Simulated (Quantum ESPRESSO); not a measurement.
**Collinear magnetic orders of PrTe with Quantum ESPRESSO**

Wanted: the moments of PrTe and the energy of each order that was tried.

Method: PBE with U = 3.6 eV on Pr f (atomic projectors); plane waves with SSSP 1.3 efficiency PBE potentials, no spin-orbit coupling, in Quantum ESPRESSO 7.5.

## (1) The starting structure

The structure is cubic, space group Pm-3m (No. 221). Conventional cell: a = 3.908 Å, b = 3.908 Å, c = 3.908 Å, α = 90.00°, β = 90.00°, γ = 90.00°. Pr has 8 Te at 3.38 Å nearest. Nearest to Te lie 8 Pr at 3.38 Å. Farther neighbours and most contacts between anions are not listed.

The cell comes from Materials Project 2023-11-01, a database of computed structures, and need not be the stable phase.

## (2) Run 1 (ferro +)

The signs are those of the starting moments on the seeded atoms, the atoms that are given a moment.

Contents of pw.in:

```
&CONTROL
  calculation = 'scf'
  prefix = 'pwscf'
  outdir = './tmp'
  pseudo_dir = './pseudo'
  disk_io = 'nowf'
/
&SYSTEM
  ibrav = 0
  celldm(1) = 8
  nat = 2
  ntyp = 2
  ecutwfc = 50
  ecutrho = 400
  nbnd = 17
  occupations = 'smearing'
  smearing = 'fd'
  degauss = 0.00999582
  nspin = 2
  starting_magnetization(1) = 0.1538
  starting_magnetization(2) = 0
/
&ELECTRONS
  conv_thr = 4d-09
  electron_maxstep = 150
  mixing_beta = 0.3
/
ATOMIC_SPECIES
Pr    140.9077 Pr.paw.z_13.atompaw.wentzcovitch.v1.2.upf
Te    127.6000 Te_pbe_v1.uspp.F.UPF
CELL_PARAMETERS alat
   0.9230291666690    0.0000000000000    0.0000000000000
   0.0000000000000    0.9230291666690    0.0000000000000
   0.0000000000000    0.0000000000000    0.9230291666690
ATOMIC_POSITIONS crystal
Pr      0.0000000000    0.0000000000    0.0000000000
Te      0.5000000000    0.5000000000    0.5000000000
K_POINTS automatic
6 6 6 0 0 0
HUBBARD {atomic}
U Pr-4f 3.6000
```

Launch:

```bash
> OMP_NUM_THREADS=1 mpirun -n 2 pw.x -nk 2 -in pw.in > pw.out
```

The log of the run:

```text
Program PWSCF v.7.5 starts

     file Pr.paw.z_13.atompaw.wentzcovitch.v1.2.upf: wavefunction(s)  6S 0P 5D 0D 0F renormalized
     Message from routine setup:
     using ibrav=0 with symmetry is DISCOURAGED, use correct ibrav instead

     K-points division:     npool     =       2
     Subspace diagonalization in iterative solution of the eigenvalue problem:

     G-vector sticks info
     --------------------
     sticks:   dense  smooth     PW     G-vecs:    dense   smooth      PW
     Sum        1741     869    261                54435    19309    3239

     Using Slab Decomposition

     bravais-lattice index     =            0
     lattice parameter (alat)  =       8.0000  a.u.
     unit-cell volume          =     402.6394 (a.u.)^3
     number of atoms/cell      =            2
     number of atomic types    =            2
     number of electrons       =        19.00
     number of Kohn-Sham states=           17
     kinetic-energy cutoff     =      50.0000  Ry
     charge density cutoff     =     400.0000  Ry
     scf convergence threshold =      4.0E-09
     mixing beta               =       0.3000
     number of iterations used =            8  plain     mixing
     Exchange-correlation= SLA  PW   PBE  PBE
                           (   1   4   3   4   0   0   0)
     Hubbard projectors: atomic
     Hubbard parameters of DFT+U (Dudarev formulation) in eV:
     U(Pr-4f) =  3.6000

     Internal variables: lda_plus_u =T, lda_plus_u_kind = 0

     Internal variables: orbital_resolved =F, hub_pot_fix =F, apply_U = F

     celldm(1)=   8.000000  celldm(2)=   0.000000  celldm(3)=   0.000000
     celldm(4)=   0.000000  celldm(5)=   0.000000  celldm(6)=   0.000000

     crystal axes: (cart. coord. in units of alat)
               a(1) = (   0.923029   0.000000   0.000000 )
               a(2) = (   0.000000   0.923029   0.000000 )
               a(3) = (   0.000000   0.000000   0.923029 )

     reciprocal axes: (cart. coord. in units 2 pi/alat)
               b(1) = (  1.083389  0.000000  0.000000 )
               b(2) = (  0.000000  1.083389  0.000000 )
               b(3) = (  0.000000  0.000000  1.083389 )

     PseudoPot. # 1 for Pr read from file:
     Pr.paw.z_13.atompaw.wentzcovitch.v1.2.upf
     Pseudo is Projector augmented-wave + core cor, Zval = 13.0
     Generated using ATOMPAW code
     Shape of augmentation charge: BESSEL
     Using radial grid of 1103 points,  8 beta functions with:
                l(1) =   0
                l(2) =   0
                l(3) =   1
                l(4) =   1
                l(5) =   2
                l(6) =   2
                l(7) =   3
                l(8) =   3
     Q(r) pseudized with 0 coefficients

     PseudoPot. # 2 for Te read from file:
     Te_pbe_v1.uspp.F.UPF
     Pseudo is Ultrasoft + core correction, Zval =  6.0
     Generated by new atomic code, or converted to UPF format
     Using radial grid of  891 points,  5 beta functions with:
                l(1) =   0
                l(2) =   0
                l(3) =   1
                l(4) =   1
                l(5) =   2
     Q(r) pseudized with  6 coefficients,  rinner =    1.800   1.800   1.800
                                                       1.800   1.800

     atomic species   valence    mass     pseudopotential
     Pr               13.00   140.90770     Pr( 1.00)
     Te                6.00   127.60000     Te( 1.00)

     Starting magnetic structure
     atomic species   magnetization
     Pr              0.154
     Te              0.000

     48 Sym. Ops., with inversion, found

   Cartesian axes

     site n.     atom                  positions (alat units)
         1        Pr     tau(   1) = (   0.0000000   0.0000000   0.0000000  )
         2        Te     tau(   2) = (   0.4615146   0.4615146   0.4615146  )

     number of k points=    20  Fermi-Dirac smearing, width (Ry)=  0.0100
                       cart. coord. in units 2pi/alat
        k(    1) = (   0.0000000   0.0000000   0.0000000), wk =   0.0046296
        k(    2) = (   0.0000000   0.0000000   0.1805649), wk =   0.0277778
        k(    3) = (   0.0000000   0.0000000   0.3611298), wk =   0.0277778
        k(    4) = (   0.0000000   0.0000000  -0.5416947), wk =   0.0138889
        k(    5) = (   0.0000000   0.1805649   0.1805649), wk =   0.0555556
        [... 15 further k-points ...]

     Dense  grid:    54435 G-vectors     FFT dimensions: (  48,  48,  48)

     Smooth grid:    19309 G-vectors     FFT dimensions: (  36,  36,  36)

     Generating pointlists ...
     new r_m :   0.3297 (alat units)  2.6379 (a.u.) for type    1
     new r_m :   0.3297 (alat units)  2.6379 (a.u.) for type    2

     Initial potential from superposition of free atoms

     starting charge      18.9924, renormalised to      19.0000

     STARTING HUBBARD OCCUPATIONS:

     =================== HUBBARD OCCUPATIONS ===================
     ------------------------ ATOM    1 ------------------------
     Tr[ns(  1)] (up, down, total) =   2.00000  0.00000  2.00000
     Atomic magnetic moment for atom   1 =   2.00000
     [... lines left out ...]
     Number of occupied Hubbard levels =    2.0000

     Atomic wfc used for Hubbard projectors are NOT orthogonalized

     Starting wfcs are   36 randomized atomic wfcs
     Checking if some PAW data can be deallocated...

     Self-consistent Calculation

     iteration #  1     ecut=    50.00 Ry     beta= 0.30
     Davidson diagonalization with overlap
     ethr =  1.00E-02,  avg # of iterations =  2.0

     =================== HUBBARD OCCUPATIONS ===================
     ------------------------ ATOM    1 ------------------------
     Tr[ns(  1)] (up, down, total) =   2.49085  0.05800  2.54885
     Atomic magnetic moment for atom   1 =   2.43285
     [... lines left out ...]
     Number of occupied Hubbard levels =    2.5488

     Threshold (ethr) on eigenvalues was too large:
     Diagonalizing with lowered threshold

     Davidson diagonalization with overlap
     ethr =  5.36E-04,  avg # of iterations =  3.0

     total energy              =    -534.80683151 Ry
     estimated scf accuracy    <       0.09010116 Ry

     total magnetization       =     2.80 Bohr mag/cell
     absolute magnetization    =     2.93 Bohr mag/cell

     iteration #  2     ecut=    50.00 Ry     beta= 0.30
     Davidson diagonalization with overlap
     ethr =  4.74E-04,  avg # of iterations =  2.1

     total energy              =    -534.82709084 Ry
     estimated scf accuracy    <       0.12423896 Ry

     total magnetization       =     2.29 Bohr mag/cell
     absolute magnetization    =     2.40 Bohr mag/cell

     iteration #  3     ecut=    50.00 Ry     beta= 0.30
     Davidson diagonalization with overlap
     ethr =  4.74E-04,  avg # of iterations =  1.0

     total energy              =    -534.84331514 Ry
     estimated scf accuracy    <       0.11564662 Ry

     total magnetization       =     2.85 Bohr mag/cell
     absolute magnetization    =     2.98 Bohr mag/cell

     [... further iterations left out ...]

     iteration # 24     ecut=    50.00 Ry     beta= 0.30
     Davidson diagonalization with overlap
     ethr =  1.01E-10,  avg # of iterations =  1.1

     total energy              =    -534.85001685 Ry
     estimated scf accuracy    <       0.00000003 Ry

     total magnetization       =     2.89 Bohr mag/cell
     absolute magnetization    =     3.02 Bohr mag/cell

     iteration # 25     ecut=    50.00 Ry     beta= 0.30
     Davidson diagonalization with overlap
     ethr =  1.01E-10,  avg # of iterations =  1.6

     total energy              =    -534.85001685 Ry
     estimated scf accuracy    <       0.00000001 Ry

     total magnetization       =     2.89 Bohr mag/cell
     absolute magnetization    =     3.02 Bohr mag/cell

     iteration # 26     ecut=    50.00 Ry     beta= 0.30
     Davidson diagonalization with overlap
     ethr =  7.89E-11,  avg # of iterations =  2.4

     total energy              =    -534.85001685 Ry
     estimated scf accuracy    <          4.9E-09 Ry

     total magnetization       =     2.89 Bohr mag/cell
     absolute magnetization    =     3.02 Bohr mag/cell

     iteration # 27     ecut=    50.00 Ry     beta= 0.30
     Davidson diagonalization with overlap
     ethr =  2.59E-11,  avg # of iterations =  2.7

     Magnetic moment per site  (integrated on atomic sphere of radius R)
     atom   1 (R=0.330)  charge= 10.9365  magn=  2.5442
     atom   2 (R=0.330)  charge=  4.9367  magn= -0.0584

     End of self-consistent calculation

     =================== HUBBARD OCCUPATIONS ===================
     ------------------------ ATOM    1 ------------------------
     Tr[ns(  1)] (up, down, total) =   2.32571  0.04546  2.37117
     Atomic magnetic moment for atom   1 =   2.28026
     [... lines left out ...]
     Number of occupied Hubbard levels =    2.3712

     [... lines left out ...]
     the Fermi energy is    11.1399 ev

!    total energy              =    -534.85001685 Ry
     estimated scf accuracy    <          2.8E-09 Ry
     smearing contrib. (-TS)   =      -0.03742144 Ry
     internal energy E=F+TS    =    -534.81259541 Ry

     The total energy is F=E-TS. E is the sum of the following terms:
     one-electron contribution =     -12.43931859 Ry
     hartree contribution      =      19.32709609 Ry
     xc contribution           =     -26.71295710 Ry
     ewald contribution        =     -95.71040929 Ry
     Hubbard energy            =       0.19690522 Ry
     one-center paw contrib.   =    -419.47391174 Ry

     total magnetization       =     2.89 Bohr mag/cell
     absolute magnetization    =     3.02 Bohr mag/cell

     convergence has been achieved in  27 iterations

=------------------------------------------------------------------------------=
   JOB DONE.
=------------------------------------------------------------------------------=
```

Elapsed: 79 s, on 2 MPI ranks of Arm Neoverse V2, shared host; peak memory 0.67 GiB.

Spin moment in the atom's sphere by atom:

| atom | spin moment in the atom's sphere (μB) |
| --- | --- |
| Pr1 | 2.54 |
| Te2 | -0.06 |

This step gave:

* smearing term TS: 0.5091 eV
* magnetization: 2.889 μB
* absolute magnetization: 3.022 μB
* final state: ferromagnetic

(Continued in part 2 of 3.)

[Logs and program files are shortened in this print: banners, set-up blocks, solver, clock and traceback lines can be left out without a mark of their own.]

[Logs are printed without paths, hosts, clocks, repeated set-up lines and the standing remarks that a program may print on its own settings, such as how far it seeks lower states.]

[Hosts, paths, dates, database ids (printed as entryN), source tags and the programs' standing remarks are cut or masked in the printed files.]

[Where a cell is said to come from a database of computed structures, the database is the Materials Project.]
